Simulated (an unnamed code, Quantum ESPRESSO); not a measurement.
# PbO2 (model structure) sheet: optical absorption, part 2 of 4

Aim: how much light one layer of PbO2 (model structure) absorbs, and at which energies. The cell was made here by substitution or stacking, whether or not such a phase is known. The cell is first relaxed with the unnamed code.

Quantum ESPRESSO 7.5; DFT, PBE, plane waves with norm-conserving potentials (PseudoDojo), scalar-relativistic, independent-particle optical response without local fields and without the non-local commutator.

So far: The starting structure; Relaxation.

## 3. Ground state

First the ground state: is it a metal or has it a gap?

This step: DFT, PBE, plane waves with norm-conserving potentials (PseudoDojo), scalar-relativistic, ground state (Quantum ESPRESSO 7.5).

The cell differs from the one that the last finished run ended in (c 27.956 → 18.031 Å).

Contents of scf.in:

```
&control
  calculation = 'scf'
  prefix = 'x'
  outdir = './tmp'
  pseudo_dir = './'
  verbosity = 'high'
/
&system
  ibrav = 0
  nat = 3
  ntyp = 2
  ecutwfc = 90
  occupations = 'smearing'
  smearing = 'fd'
  degauss = 0.003675
  nbnd = 17
/
&electrons
  conv_thr = 1e-09
  electron_maxstep = 100
/
ATOMIC_SPECIES
  Pb 1.0 Pb.upf
  O 1.0 O.upf
CELL_PARAMETERS angstrom
  3.413266694541 -0.000000003030 0.000000000000
  1.706633349895 2.955975665849 0.000000000000
  0.000000000000 0.000000000000 18.030746670000
ATOMIC_POSITIONS crystal
  Pb 0.333333333333 0.333333333333 0.500000000000
  O 0.000000000000 1.000000000000 0.441104743400
  O 0.666666666667 0.666666666667 0.558895256600
K_POINTS automatic
  8 8 1 0 0 0
```

The run is started by

```
$ mpirun -n 4 pw.x -nk 4 -in scf.in
```

What it wrote:

```text
for quantum simulation of materials; please cite

     using ibrav=0 with symmetry is DISCOURAGED, use correct ibrav instead

     G-vector sticks info
     --------------------
     sticks:   dense  smooth     PW     G-vecs:    dense   smooth      PW
     Sum        1039    1039    301               141835   141835   22263

     Using Slab Decomposition

     bravais-lattice index     =            0
     lattice parameter (alat)  =       6.4501  a.u.
     unit-cell volume          =    1227.6693 (a.u.)^3
     number of atoms/cell      =            3
     number of atomic types    =            2
     number of electrons       =        26.00
     number of Kohn-Sham states=           17
     kinetic-energy cutoff     =      90.0000  Ry
     charge density cutoff     =     360.0000  Ry
     scf convergence threshold =      1.0E-09
     mixing beta               =       0.7000
     number of iterations used =            8  plain     mixing
     Exchange-correlation= PBE
                           (   1   4   3   4   0   0   0)

     celldm(1)=   6.450139  celldm(2)=   0.000000  celldm(3)=   0.000000
     celldm(4)=   0.000000  celldm(5)=   0.000000  celldm(6)=   0.000000

     crystal axes: (cart. coord. in units of alat)
               a(1) = (   1.000000  -0.000000   0.000000 )
               a(2) = (   0.500000   0.866025   0.000000 )
               a(3) = (   0.000000   0.000000   5.282548 )

     reciprocal axes: (cart. coord. in units 2 pi/alat)
               b(1) = (  1.000000 -0.577350  0.000000 )
               b(2) = (  0.000000  1.154701 -0.000000 )
               b(3) = ( -0.000000  0.000000  0.189303 )

     ./Pb.upf
     Pseudo is Norm-conserving + core correction, Zval = 14.0
     Generated using ONCVPSP code by D. R. Hamann
     Using radial grid of 1678 points,  6 beta functions with:
                l(1) =   0
                l(2) =   0
                l(3) =   1
                l(4) =   1
                l(5) =   2
                l(6) =   2

     ./O.upf
     Pseudo is Norm-conserving + core correction, Zval =  6.0
     Generated using ONCVPSP code by D. R. Hamann
     Using radial grid of  936 points,  5 beta functions with:
                l(1) =   0
                l(2) =   0
                l(3) =   1
                l(4) =   1
                l(5) =   2

     atomic species   valence    mass     pseudopotential
     Pb               14.00     1.00000     Pb( 1.00)
     O                 6.00     1.00000     O ( 1.00)

     12 Sym. Ops., with inversion, found ( 6 have fractional translation)

                                    s                        frac. trans.

     [... symmetry matrices left out ...]
   Cartesian axes

     site n.     atom                  positions (alat units)
         1        Pb     tau(   1) = (   0.5000000   0.2886751   2.6412742  )
         2        O      tau(   2) = (   0.5000000   0.8660254   2.3301572  )
         3        O      tau(   3) = (   1.0000000   0.5773503   2.9523913  )

   Crystallographic axes

     site n.     atom                  positions (cryst. coord.)
         1        Pb     tau(   1) = (  0.3333333  0.3333333  0.5000000  )
         2        O      tau(   2) = ( -0.0000000  1.0000000  0.4411047  )
         3        O      tau(   3) = (  0.6666667  0.6666667  0.5588953  )

     number of k points=    10  Fermi-Dirac smearing, width (Ry)=  0.0037
                       cart. coord. in units 2pi/alat
        k(    1) = (   0.0000000   0.0000000   0.0000000), wk =   0.0312500
        k(    2) = (   0.0000000   0.1443376   0.0000000), wk =   0.1875000
        k(    3) = (   0.0000000   0.2886751   0.0000000), wk =   0.1875000
        k(    4) = (   0.0000000   0.4330127   0.0000000), wk =   0.1875000
        k(    5) = (  -0.0000000  -0.5773503   0.0000000), wk =   0.0937500
        k(    6) = (   0.1250000   0.2165064   0.0000000), wk =   0.1875000
        k(    7) = (   0.1250000   0.3608439   0.0000000), wk =   0.3750000
        k(    8) = (   0.1250000  -0.6495191   0.0000000), wk =   0.3750000
        k(    9) = (   0.2500000  -0.7216878   0.0000000), wk =   0.1875000
        k(   10) = (   0.2500000  -0.5773503   0.0000000), wk =   0.1875000

                       cryst. coord.
        k(    1) = (   0.0000000   0.0000000   0.0000000), wk =   0.0312500
        k(    2) = (   0.0000000   0.1250000   0.0000000), wk =   0.1875000
        k(    3) = (   0.0000000   0.2500000   0.0000000), wk =   0.1875000
        k(    4) = (   0.0000000   0.3750000   0.0000000), wk =   0.1875000
        k(    5) = (   0.0000000  -0.5000000   0.0000000), wk =   0.0937500
        k(    6) = (   0.1250000   0.2500000   0.0000000), wk =   0.1875000
        k(    7) = (   0.1250000   0.3750000   0.0000000), wk =   0.3750000
        k(    8) = (   0.1250000  -0.5000000   0.0000000), wk =   0.3750000
        k(    9) = (   0.2500000  -0.5000000   0.0000000), wk =   0.1875000
        k(   10) = (   0.2500000  -0.3750000   0.0000000), wk =   0.1875000

     Dense  grid:   141835 G-vectors     FFT dimensions: (  45,  45, 216)

     Initial potential from superposition of free atoms

     starting charge      25.9978, renormalised to      26.0000

     negative rho (up, down):  1.737E-05 0.000E+00
     Starting wfcs are   17 randomized atomic wfcs

     Self-consistent Calculation

     iteration #  1     ecut=    90.00 Ry     beta= 0.70
     Davidson diagonalization with overlap

------------------
     ethr =  1.00E-02,  avg # of iterations =  2.7

     total energy              =    -206.34274171 Ry
     estimated scf accuracy    <       0.78004279 Ry

     iteration #  2     ecut=    90.00 Ry     beta= 0.70
     Davidson diagonalization with overlap

------------------
     ethr =  3.00E-03,  avg # of iterations =  2.1

     total energy              =    -206.52761980 Ry
     estimated scf accuracy    <       1.17755751 Ry

     iteration #  3     ecut=    90.00 Ry     beta= 0.70
     Davidson diagonalization with overlap

------------------
     ethr =  3.00E-03,  avg # of iterations =  2.0

     negative rho (up, down):  1.982E-06 0.000E+00

     total energy              =    -206.74111455 Ry
     estimated scf accuracy    <       0.00349904 Ry

     iteration #  4     ecut=    90.00 Ry     beta= 0.70
     Davidson diagonalization with overlap

------------------
     ethr =  1.35E-05,  avg # of iterations =  9.3

     total energy              =    -206.74260796 Ry
     estimated scf accuracy    <       0.00179323 Ry

     iteration #  5     ecut=    90.00 Ry     beta= 0.70
     Davidson diagonalization with overlap

------------------
     ethr =  6.90E-06,  avg # of iterations =  1.9

     total energy              =    -206.74277156 Ry
     estimated scf accuracy    <       0.00006496 Ry

     iteration #  6     ecut=    90.00 Ry     beta= 0.70
     Davidson diagonalization with overlap

------------------
     ethr =  2.50E-07,  avg # of iterations =  5.6

     total energy              =    -206.74279749 Ry
     estimated scf accuracy    <       0.00001273 Ry

     iteration #  7     ecut=    90.00 Ry     beta= 0.70
     Davidson diagonalization with overlap

------------------
     ethr =  4.90E-08,  avg # of iterations =  1.9

     total energy              =    -206.74279839 Ry
     estimated scf accuracy    <       0.00000089 Ry

     iteration #  8     ecut=    90.00 Ry     beta= 0.70
     Davidson diagonalization with overlap

------------------
     ethr =  3.42E-09,  avg # of iterations =  2.5

     total energy              =    -206.74279865 Ry
     estimated scf accuracy    <       0.00000002 Ry

     iteration #  9     ecut=    90.00 Ry     beta= 0.70
     Davidson diagonalization with overlap

------------------
     ethr =  7.03E-11,  avg # of iterations =  4.0

     total energy              =    -206.74279866 Ry
     estimated scf accuracy    <          4.7E-09 Ry

     iteration # 10     ecut=    90.00 Ry     beta= 0.70
     Davidson diagonalization with overlap

------------------
     ethr =  1.82E-11,  avg # of iterations =  2.1

     End of self-consistent calculation

          k = 0.0000 0.0000 0.0000 ( 17719 PWs)   bands (ev):

   -21.9536 -20.1675 -19.5371 -19.5371 -19.2011 -19.2011 -19.1979  -8.8491
    -5.4761  -5.4761  -4.8352  -4.6946  -4.6946  -3.0766   0.8430   3.4147
     3.6802

     occupation numbers
     1.0000   1.0000   1.0000   1.0000   1.0000   1.0000   1.0000   1.0000
     1.0000   1.0000   1.0000   1.0000   1.0000   0.0000   0.0000   0.0000
     0.0000

          k = 0.0000 0.1443 0.0000 ( 17695 PWs)   bands (ev):

   -21.8119 -20.6569 -19.4868 -19.3225 -19.2072 -19.1879 -18.8491  -9.1950
    -5.8464  -5.7007  -5.0842  -4.6554  -4.6364  -2.5755   1.3273   3.5749
     3.9572

     occupation numbers
     1.0000   1.0000   1.0000   1.0000   1.0000   1.0000   1.0000   1.0000
     1.0000   1.0000   1.0000   1.0000   1.0000   0.0000   0.0000   0.0000
     0.0000

          k = 0.0000 0.2887 0.0000 ( 17683 PWs)   bands (ev):

   -21.5563 -21.0806 -19.3830 -19.3533 -19.2003 -19.1622 -18.0900  -9.9856
    -6.7196  -6.1990  -5.3079  -4.5851  -4.5329  -1.7192   2.1193   3.7388
     4.7329

     occupation numbers
     1.0000   1.0000   1.0000   1.0000   1.0000   1.0000   1.0000   1.0000
     1.0000   1.0000   1.0000   1.0000   1.0000   0.0000   0.0000   0.0000
     0.0000

     [... further k points left out ...]

     the Fermi energy is    -3.6238 ev

!    total energy              =    -206.74279866 Ry
     estimated scf accuracy    <          2.0E-10 Ry
     smearing contrib. (-TS)   =      -0.00000006 Ry
     internal energy E=F+TS    =    -206.74279860 Ry

     The total energy is F=E-TS. E is the sum of the following terms:
     one-electron contribution =    -965.92124980 Ry
     hartree contribution      =     490.67865825 Ry
     xc contribution           =     -56.65230558 Ry
     ewald contribution        =     325.15209853 Ry

     convergence has been achieved in  10 iterations

     XML data file, charge density, pseudopotentials, collected wavefunctions

=------------------------------------------------------------------------------=
   JOB DONE.
=------------------------------------------------------------------------------=
```

Hardware: 4 MPI ranks of Arm Neoverse V1, shared host.

Read-outs, printed or worked out from the files:

```
total energy           : -206.7 Ry
gap on the k-mesh      : 1.255 eV
direct gap on the mesh : 1.618 eV
```

There is a gap, 1.25 eV on this mesh (points off the mesh can give less), so no carriers' term is needed.

(Part 2 of 4 ends here.)

[Machine, clock, banner and «Message from routine» lines are left out of the logs.]

[Logs are printed without paths, hosts, clocks, repeated set-up lines and the standing remarks that a program may print on its own settings, such as how far it seeks lower states.]

[Hosts, paths, dates, database ids (printed as entryN), source tags and the programs' standing remarks are cut or masked in the printed files.]
